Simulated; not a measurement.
Reflectivity of Te2Pt (P-3m1) at normal incidence (PBEsol, independent particles, without spin-orbit coupling, line width 0.1 eV (Gaussian), carrier damping 0.05 eV):

```json
{"E (eV)": "1.00", "R (%)": "65.2"}
{"E (eV)": "1.25", "R (%)": "61.4"}
{"E (eV)": "1.50", "R (%)": "62.8"}
{"E (eV)": "1.75", "R (%)": "65.2"}
{"E (eV)": "2.00", "R (%)": "65.0"}
{"E (eV)": "2.25", "R (%)": "65.7"}
{"E (eV)": "2.50", "R (%)": "66.8"}
{"E (eV)": "2.75", "R (%)": "65.4"}
{"E (eV)": "3.00", "R (%)": "61.1"}
{"E (eV)": "3.25", "R (%)": "55.5"}
{"E (eV)": "3.50", "R (%)": "49.6"}
{"E (eV)": "3.75", "R (%)": "41.1"}
{"E (eV)": "4.00", "R (%)": "37.5"}
{"E (eV)": "4.25", "R (%)": "38.9"}
{"E (eV)": "4.50", "R (%)": "40.9"}
{"E (eV)": "4.75", "R (%)": "40.1"}
{"E (eV)": "5.00", "R (%)": "36.7"}
```

Task: What colour would a polished face show in daylight?

Result: Light grey: CIE x = 0.310, y = 0.331, luminous reflectivity 63 % under D65, from the mean over the axes.

What the underlying runs cost (Te2Pt, 3 atoms, cutoff 420 eV), all on 4 threads of Arm Neoverse V2, shared host:

| run | level | k-mesh | dense mesh | wall time |
| --- | --- | --- | --- | --- |
| SCF and bands | PBE | 7×7×5 | – | 2.3 s |
| SCF and optical response | PBEsol | 9×9×6 | 12×12×8 | 5.2 min |

[Logs are printed without paths, hosts, clocks, repeated set-up lines and the standing remarks that a program may print on its own settings, such as how far it seeks lower states.]
